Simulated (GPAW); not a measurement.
**GaAs: convergence and level of theory in optics**

Settings are changed, step by step, from a base run on GaAs.

Program: GPAW 26.7.0. Level of theory: DFT, LDA, plane-wave PAW (GPAW data sets), scalar-relativistic, RPA, optical limit. Results are calculated unless marked as measured.

## (1) Starting point

The structure is cubic, space group F-43m (No. 216). The conventional cell has a = 5.654 Å, b = 5.654 Å, c = 5.654 Å, α = 90.00°, β = 90.00°, γ = 90.00°. Nearest to As lie 4 Ga at 2.45 Å. Nearest to Ga lie 4 As at 2.45 Å. Farther neighbours are not listed.

Coordinates:

```
As Ga
1.0
     0.00000    2.82685    2.82685
     2.82685    0.00000    2.82685
     2.82685    2.82685    0.00000
As Ga
1 1
Direct
  0.75000 0.75000 0.75000
  0.00000 0.00000 0.00000
```

## (2) Ground state

The self-consistent density comes first; it also tells whether there is a gap, which decides the occupations and the need for a Drude term.

This step: DFT, LDA, plane-wave PAW (GPAW data sets), scalar-relativistic, ground state (GPAW 26.7.0).

Input file gs.py:

```python
from ase import Atoms
from ase.dft.bandgap import bandgap
from gpaw import GPAW, PW, FermiDirac

atoms = Atoms(['As', 'Ga'],
              cell=[[0.000000000000, 2.826850000000, 2.826850000000],
                    [2.826850000000, 0.000000000000, 2.826850000000],
                    [2.826850000000, 2.826850000000, 0.000000000000]],
              scaled_positions=[[0.750000000000, 0.750000000000, 0.750000000000],
                                [0.000000000000, 0.000000000000, 0.000000000000]],
              pbc=[True, True, True])
atoms.calc = GPAW(mode=PW(500), xc='LDA', kpts={'size': (7, 7, 7), 'gamma': True},
                  occupations=FermiDirac(0.05), maxiter=150, txt='gs.txt')
print('energy (eV)', atoms.get_potential_energy())
print('Fermi level (eV)', atoms.calc.get_fermi_level())
print('valence electrons', atoms.calc.get_number_of_electrons())
print('gap (eV)', bandgap(atoms.calc, output=None)[0])
print('direct gap (eV)', bandgap(atoms.calc, direct=True, output=None)[0])
atoms.calc.write('gs.gpw')
```

On the command line:

```sh
$ OMP_NUM_THREADS=1 python gs.py
```

Numbers of over 12 decimals in the logs are rounded to 6 here.

The program printed:

```text
__  _  _
 | _ |_)|_||  |
 |__||  | ||/\| - 26.7.0

Versions:
  Python: 3.12.14
  ASE:    3.29.0
  Numpy:  2.5.5
  Scipy:  1.18.1
  Libxc:  7.0.0

Input parameters:
  mode=PW(ecut=500.0),
  kpts=MonkhorstPack(size=(7, 7, 7), gamma=True),
  maxiter=150,
  occupations=Occupations(name='fermi-dirac', width=0.05, fixmagmom=False),
  xc=XC(name='LDA')

Diagonalizing LCAO Hamiltonian
Converting LCAO to pw mode

[...]
|          1 |         4.613 |     1.970 |
|          2 |         4.613 |     1.970 |
[...]
|          6 |         8.336 |     0.000 |
|          7 |         8.336 |     0.000 |

Gap: 0.361 eV
Transition (v -> c):
  (s=0, k=0, n=3, [0.00, 0.00, 0.00]) -> (s=0, k=0, n=4, [0.00, 0.00, 0.00])
No difference between direct/indirect transitions

--- standard output ---
energy (eV) -9.602903
Fermi level (eV) 4.822541
valence electrons 8.0
gap (eV) 0.361257
direct gap (eV) 0.361257
[key lines of the parts left out:]
Converged in 8 steps
Free energy:      -9.602965
dipole moment: (-11.038551, -11.038551, -11.038551)  # |e|*Ang
```

It took 3.6 s on 1 thread of Arm Neoverse V2, shared host; peak memory 0.13 GiB.

Read-outs, printed or worked out from the files:

| Property | Result |
| --- | --- |
| energy | -9.603 eV |
| Fermi energy | 4.823 eV |
| gap on the k-mesh | 0.3613 eV |
| direct gap on the mesh | 0.3613 eV |
| electrons | 8 |

There is a gap, 0.36 eV on this mesh (points off the mesh can give less), so no carriers' term is needed.

## (3) Bands for the response

The response needs many more empty bands than the density does.

This step: DFT, LDA, plane-wave PAW (GPAW data sets), scalar-relativistic, bands at fixed density (GPAW 26.7.0).

Input file nscf.py:

```python
from ase.dft.bandgap import bandgap
from gpaw import GPAW, FermiDirac

calc = GPAW('gs.gpw').fixed_density(kpts={'size': (16, 16, 16), 'gamma': True}, nbands=34, convergence={'bands': 28},
                                    occupations=FermiDirac(0.001), txt='nscf.txt')
print('gap (eV)', bandgap(calc, output=None)[0])
print('direct gap (eV)', bandgap(calc, direct=True, output=None)[0])
print('top band over the Fermi level (eV)', min(calc.get_eigenvalues(kpt=k)[27] for k in range(len(calc.get_ibz_k_points()))) - calc.get_fermi_level())
calc.write('full.gpw', mode='all')
```

On the command line:

```sh
$ OMP_NUM_THREADS=1 python nscf.py
```

The program printed:

```text
Diagonalizing LCAO Hamiltonian
Converting LCAO to pw mode
convergence criteria:
- Maximum integral of absolute [eigenst]ate change: 4e-08 eV^2 / valence electron
maximum number of iterations: 150

SCF iterations
|iter     |      energy | eigst |  dens |
|iter:   1||             | +3.56 |       |
|iter:   2||             | +1.82 |       |
|iter:   3||             | -0.23 |       |
[...]
|iter:   7||             | -6.04 |       |
|iter:   8||             | -7.06 |       |
|iter:   9||             | -7.62c|       |
SCF steps: 9
  __  _  _
 | _ |_)|_||  |
 |__||  | ||/\| - 26.7.0

Versions:
  Python: 3.12.14
  ASE:    3.29.0
  Numpy:  2.5.5
  Scipy:  1.18.1
  Libxc:  7.0.0

Input parameters:
  mode=PW(ecut=500.0),
  convergence={'bands': 28},
  gpts=array([21, 21, 21]),
  kpts=MonkhorstPack(size=(16, 16, 16), gamma=True),
  maxiter=150,
  nbands=34,
  occupations=Occupations(name='fermi-dirac', width=0.001, fixmagmom=False),
  parallel={},
  xc=XC(name='LDA')

--- standard output ---
gap (eV) 0.361257
direct gap (eV) 0.361257
top band over the Fermi level (eV) 27.947045
```

The job ended after 89 s (1 thread; peak memory 0.26 GiB).

## (4) Dielectric function, RPA

Local fields let the induced charge screen the field inside the cell, which as a rule lowers ε, most along directions where the density is uneven.

This step: DFT, LDA, plane-wave PAW (GPAW data sets), scalar-relativistic, RPA, optical limit (GPAW 26.7.0).

Input file df.py:

```python
from gpaw.response.df import DielectricFunction

df = DielectricFunction('full.gpw', frequencies={'type': 'nonlinear', 'domega0': 0.03, 'omega2': 8},
                        ecut=50,
                        eta=0.1,
                        nbands=28,
                        txt='df.txt')
for direction in ['x']:
    df.get_dielectric_function(xc='RPA', direction=direction, filename=f'df_{direction}.csv')
```

On the command line:

```sh
$ OMP_NUM_THREADS=1 python df.py
```

The program printed:

```text
Using integrator: PointIntegrator
NonLinearFrequencyDescriptor(from 0.000 to 46.201 eV, 455 points)
Nonperiodic BCs:  [False False False]
Using integrator: PointIntegrator
NonLinearFrequencyDescriptor(from 0.000 to 46.201 eV, 455 points)
Nonperiodic BCs:  [False False False]

Calculating chi0 body with:
    Ground state adapter containing:
    Number of spins: 1
    Number of kpoints: 4096
    Number of irreducible kpoints: 145
    Number of completely occupied states: 4
    Number of partially occupied states: 4

    Linear response parametrization:
    q_c: [0.0, 0.0, 0.0]
[...]
Calculating chi0 optical extensions with:
    Ground state adapter containing:
    Number of spins: 1
    Number of kpoints: 4096
    Number of irreducible kpoints: 145
    Number of completely occupied states: 4
    Number of partially occupied states: 4

    Linear response parametrization:
    Number of frequency points: 455
    Planewave cutoff: 50.0
    Number of bands: 28
    Number of planewaves: 27
    Broadening (eta): 0.1
Integrating chi0 head and wings.

Symmetries of q_c:
    Direct symmetries (Uq -> q): 24
    Indirect symmetries (TUq -> q): 24
In total 48 allowed symmetries.

145 groups of equivalent kpoints. 96.4599609375% reduction.

Integral kind: spectral function wings
```

It took 9.3 s on 1 thread; peak memory 0.22 GiB.

Numbers from this step:

- electronic dielectric constant ε∞, mean over x, y and z (by symmetry where fewer were run): 18.46
- centre of weight of the strongest loss peak in the window: 16.33 eV

The Im ε, E ∥ x has structure finer than the step of the table below, so its rows give means over 1 eV, whole bins alone (the curve runs from 0 to 27.8 eV). Peaks (eV: height): 0.4: 9.57, 2.0: 14.6, 4.1: 25.0, 4.6: 20.7, 5.7: 10.6.

Sum at mesh points, not converged in k; values under the direct gap are tails of Lorentzian lines. The Im ε, E ∥ x by photon energy; means over each step:

```
photon energy (eV)  Im ε, E ∥ x
                 1         2.26
                 2         9.09
                 3         11.2
                 4         17.8
                 5         10.8
                 6         7.30
                 7         3.90
                 8         2.18
                 9         1.91
                10         1.37
                11        0.983
                12        0.659
                13        0.489
                14        0.414
                15        0.347
                16        0.316
                17        0.266
                18        0.242
                19        0.191
                20        0.153
                21        0.136
                22        0.130
                23        0.120
                24        0.113
                25        0.121
                26        0.108
                27        0.100
```

## (5) Tetrahedron sum

Another way to do the sum over the zone.

Edit df.py of step 4 so:

```diff
@@ -6,2 +6,3 @@
                         nbands=28,
+                        integrationmode='tetrahedron integration',
                         txt='df.txt')
```

On the command line:

```sh
$ OMP_NUM_THREADS=1 python df.py
```

The program printed:

```text
Using integrator: TetrahedronIntegrator
NonLinearFrequencyDescriptor(from 0.000 to 46.201 eV, 455 points)
Nonperiodic BCs:  [False False False]
Using integrator: TetrahedronIntegrator
NonLinearFrequencyDescriptor(from 0.000 to 46.201 eV, 455 points)
Nonperiodic BCs:  [False False False]

Calculating chi0 body with:
    Ground state adapter containing:
    Number of spins: 1
    Number of kpoints: 4096
    Number of irreducible kpoints: 145
    Number of completely occupied states: 4
    Number of partially occupied states: 4

    Linear response parametrization:
[...]
Calculating chi0 optical extensions with:
    Ground state adapter containing:
    Number of spins: 1
    Number of kpoints: 4096
    Number of irreducible kpoints: 145
    Number of completely occupied states: 4
    Number of partially occupied states: 4

    Linear response parametrization:
    Number of frequency points: 455
    Planewave cutoff: 50.0
    Number of bands: 28
    Number of planewaves: 27
    Broadening (eta): 0.1
Integrating chi0 head and wings.

Symmetries of q_c:
    Direct symmetries (Uq -> q): 24
    Indirect symmetries (TUq -> q): 24
In total 48 allowed symmetries.

145 groups of equivalent kpoints. 96.4599609375% reduction.
```

Elapsed: 12 s, on 1 thread; peak memory 0.23 GiB.

This step gave:

```
electronic dielectric constant ε∞, mean over x, y and z (by symmetry where fewer were run) : 16.47
centre of weight of the strongest loss peak in the window                                  : 16.65 eV
```

The tetrahedron sum gives smoother curves; where it departs from the point sum, at least one of the two isn't converged on this mesh.

The Im ε has structure finer than the step of the table below, so its rows give means over 0.5 eV, whole bins alone (the curve runs from 0 to 27.8 eV). Peaks (eV: height): base run 0.37: 9.57, 2.02: 14.6, 4.11: 25.0, 4.56: 20.7, 5.71: 10.6; tetrahedron sum 2.43: 14.7, 4.24: 23.2.

The runs together. Table of Im ε by photon energy; means over each step:

```
photon energy (eV)  base run  tetrahedron sum
               0.5      4.35             1.71
               1.0      2.39             6.10
               1.5      3.50             5.92
               2.0      10.3             8.71
               2.5      12.1             14.2
               3.0      11.8             12.3
               3.5      10.3             12.1
               4.0      20.4             18.6
               4.5      17.8             18.2
               5.0      8.82             10.9
               5.5      8.82             8.39
               6.0      7.26             7.30
               6.5      4.64             5.30
               7.0      4.06             3.99
               7.5      2.88             2.98
               8.0      2.06             2.28
               8.5      2.17             2.11
               9.0      1.95             1.92
               9.5      1.50             1.61
              10.0      1.35             1.35
              10.5      1.20             1.16
              11.0     0.923             1.03
              11.5     0.880            0.876
              12.0     0.653            0.665
              12.5     0.557            0.553
              13.0     0.476            0.481
              13.5     0.458            0.456
              14.0     0.406            0.423
              14.5     0.397            0.397
              15.0     0.336            0.342
              15.5     0.322            0.328
              16.0     0.319            0.321
              16.5     0.289            0.276
              17.0     0.256            0.286
              17.5     0.276            0.267
              18.0     0.241            0.242
              18.5     0.204            0.218
              19.0     0.197            0.186
              19.5     0.161            0.164
              20.0     0.152            0.152
              20.5     0.153            0.151
              21.0     0.134            0.137
              21.5     0.129            0.129
              22.0     0.129            0.130
              22.5     0.129            0.129
              23.0     0.119            0.119
              23.5     0.113            0.113
              24.0     0.111            0.110
              24.5     0.119            0.119
              25.0     0.121            0.124
              25.5     0.119            0.121
              26.0     0.106            0.105
              26.5     0.105            0.102
              27.0    0.0981            0.102
              27.5     0.105            0.106
```

ε∞ goes from 18.5 to 16.5 and the centre of weight of the strongest loss peak goes from 16.3 to 16.7 eV, at about the same cost with the bands' step included (this step alone took 12 s, against 9.3 s).

## (6) Long-range kernel, α = 0.2 with scissors of 0.5 eV

The long-range kernel −α/q² adds an attraction of electron and hole with one typed parameter; it suits continuum excitons, not bound series.

This step: DFT, LDA, plane-wave PAW (GPAW data sets), scalar-relativistic, linear-response TDDFT with the long-range kernel, α = 0.2, optical limit (GPAW 26.7.0).

Input file df.py:

```python
from gpaw.response.df import DielectricFunction

df = DielectricFunction('full.gpw', frequencies={'type': 'nonlinear', 'domega0': 0.03, 'omega2': 8},
                        ecut=50,
                        eta=0.1,
                        nbands=28,
                        eshift=0.5,
                        txt='df.txt')
for direction in ['x']:
    df.get_dielectric_function(xc='LR0.2', direction=direction, filename=f'df_{direction}.csv')
```

On the command line:

```sh
$ OMP_NUM_THREADS=1 python df.py
```

The program printed:

```text
Using integrator: PointIntegrator
NonLinearFrequencyDescriptor(from 0.000 to 46.201 eV, 455 points)
Nonperiodic BCs:  [False False False]
Using integrator: PointIntegrator
NonLinearFrequencyDescriptor(from 0.000 to 46.201 eV, 455 points)
Nonperiodic BCs:  [False False False]

Calculating chi0 body with:
    Ground state adapter containing:
    Number of spins: 1
    Number of kpoints: 4096
    Number of irreducible kpoints: 145
    Number of completely occupied states: 4
    Number of partially occupied states: 4

    Linear response parametrization:
    q_c: [0.0, 0.0, 0.0]
[...]
Calculating chi0 optical extensions with:
    Ground state adapter containing:
    Number of spins: 1
    Number of kpoints: 4096
    Number of irreducible kpoints: 145
    Number of completely occupied states: 4
    Number of partially occupied states: 4

    Linear response parametrization:
    Number of frequency points: 455
    Planewave cutoff: 50.0
    Number of bands: 28
    Number of planewaves: 27
    Broadening (eta): 0.1
Integrating chi0 head and wings.

Symmetries of q_c:
    Direct symmetries (Uq -> q): 24
    Indirect symmetries (TUq -> q): 24
In total 48 allowed symmetries.

145 groups of equivalent kpoints. 96.4599609375% reduction.

Integral kind: spectral function wings
```

Elapsed: 9.1 s, on 1 thread; peak memory 0.22 GiB.

This step gave:

- electronic dielectric constant ε∞, mean over x, y and z (by symmetry where fewer were run): 17.27
- main peak of Im epsilon, first axis: 4.504 eV
- centre of weight of the strongest loss peak in the window: 17.20 eV

The Im ε has structure finer than the step of the table below, so its rows give means over 0.5 eV, whole bins alone (the curve runs from 0 to 27.8 eV). Peaks (eV: height): base run 0.37: 9.57, 2.02: 14.6, 4.11: 25.0, 4.56: 20.7, 5.71: 10.6; long-range kernel, α = 0.2 with scissors of 0.5 eV 0.85: 14.8, 1.63: 7.11, 2.51: 23.9, 4.52: 25.9, 6.18: 9.05.

The runs together. Table of Im ε by photon energy; means over each step:

```
photon energy (eV)  base run  long-range kernel, α = 0.2 with scissors of 0.5 eV
               0.5      4.35                                                2.11
               1.0      2.39                                                6.64
               1.5      3.50                                                3.83
               2.0      10.3                                                5.96
               2.5      12.1                                                16.7
               3.0      11.8                                                16.3
               3.5      10.3                                                14.3
               4.0      20.4                                                13.9
               4.5      17.8                                                22.5
               5.0      8.82                                                14.6
               5.5      8.82                                                7.02
               6.0      7.26                                                7.81
               6.5      4.64                                                5.94
               7.0      4.06                                                3.93
               7.5      2.88                                                3.54
               8.0      2.06                                                2.51
               8.5      2.17                                                1.87
               9.0      1.95                                                1.99
               9.5      1.50                                                1.79
              10.0      1.35                                                1.38
              10.5      1.20                                                1.26
              11.0     0.923                                                1.12
              11.5     0.880                                               0.873
              12.0     0.653                                               0.829
              12.5     0.557                                               0.622
              13.0     0.476                                               0.533
              13.5     0.458                                               0.460
              14.0     0.406                                               0.443
              14.5     0.397                                               0.394
              15.0     0.336                                               0.388
              15.5     0.322                                               0.328
              16.0     0.319                                               0.316
              16.5     0.289                                               0.314
              17.0     0.256                                               0.284
              17.5     0.276                                               0.253
              18.0     0.241                                               0.273
              18.5     0.204                                               0.238
              19.0     0.197                                               0.202
              19.5     0.161                                               0.195
              20.0     0.152                                               0.160
              20.5     0.153                                               0.151
              21.0     0.134                                               0.153
              21.5     0.129                                               0.133
              22.0     0.129                                               0.129
              22.5     0.129                                               0.129
              23.0     0.119                                               0.129
              23.5     0.113                                               0.119
              24.0     0.111                                               0.113
              24.5     0.119                                               0.111
              25.0     0.121                                               0.119
              25.5     0.119                                               0.121
              26.0     0.106                                               0.119
              26.5     0.105                                               0.106
              27.0    0.0981                                               0.105
              27.5     0.105                                              0.0984
```

ε∞ goes from 18.5 to 17.3 and the centre of weight of the strongest loss peak goes from 16.3 to 17.2 eV, at about the same cost with the bands' step included (this step alone took 9.1 s, against 9.3 s). Kernel and scissors change together here, so their effects are mixed.

[end of part 1 of 2]

[Machine, clock and banner lines and Python warnings are left out of the logs.]

[Logs are printed without paths, hosts, clocks, repeated set-up lines and the standing remarks that a program may print on its own settings, such as how far it seeks lower states.]

[Hosts, paths, dates, database ids (printed as entryN), source tags and the programs' standing remarks are cut or masked in the printed files.]
